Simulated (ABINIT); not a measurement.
An input for ABINIT 10.8.3 (K2PtC2 (P-3m1)):

```
acell 3*1.0 Angstrom
rprim 
  5.138339320813 -0.000000000003 0.000000000000
  -2.569169660404 4.449932385090 0.000000000000
  0.000000000000 0.000000000000 5.194543300000
ntypat 3
znucl 19 78 6
natom 5
typat 1 1 2 3 3
xred 
  0.333333333333 0.666666666667 0.778237730000
  0.666666666667 0.333333333333 0.221762270000
  0.000000000000 0.000000000000 0.500000000000
  0.000000000000 0.000000000000 0.877886530000
  0.000000000000 0.000000000000 0.122113470000
pp_dirpath "pseudos"
pseudos "K.upf, Pt.upf, C.upf"
ecut 37
ngkpt 3 3 2
nshiftk 1
shiftk 0 0 0
kptopt 1
chksymbreak 0
istwfk *1
occopt 1
irdwfk 1
optdriver 4
nband 100
gwcalctyp 10
ecutsigx 37
symsigma 1
nkptgw 6
kptgw 
  0.0000000000 0.0000000000 0.0000000000
  0.3333333333 0.0000000000 0.0000000000
  0.3333333333 0.3333333333 0.0000000000
  0.0000000000 0.0000000000 0.5000000000
  0.3333333333 0.0000000000 0.5000000000
  0.3333333333 0.3333333333 0.5000000000
bdgw 
  14 26
  14 26
  14 26
  14 26
  14 26
  14 26
ecuteps 3.9
irdscr 1
ppmodel 1
irdqps 1
indata_prefix "in"
outdata_prefix "out"
tmpdata_prefix "tmp"
```

```sh
OMP_NUM_THREADS=1 mpirun -n 4 abinit run.abi > log
```

**Question.** Estimate wall time and host memory on 4 MPI ranks of Arm Neoverse V1, shared host.

It took 1.7 min; on shared hardware allow 50 s to 3.4 min. Peak host memory was 1.5 GiB.

[Paths, hosts, dates, memory and timing lines, banners, echoed tables and standing remarks are left out of the program output.]

[Logs are printed without paths, hosts, clocks, repeated set-up lines and the standing remarks that a program may print on its own settings, such as how far it seeks lower states.]

[Runs of the session that timed out or met a known fault of the program may be left out.]

[Hosts, paths, dates, database ids (printed as entryN), source tags and the programs' standing remarks are cut or masked in the printed files.]

[G0W0 gaps are taken among the corrected bands and points alone; a level outside them can change the order at an edge.]

[Where the unnamed code stands beside ABINIT at settings called matched, ABINIT's density can come from a denser mesh and the files from another edition; pairs whose starting gaps differed by over 0.03 eV were left out, so agreement reads better than it is.]
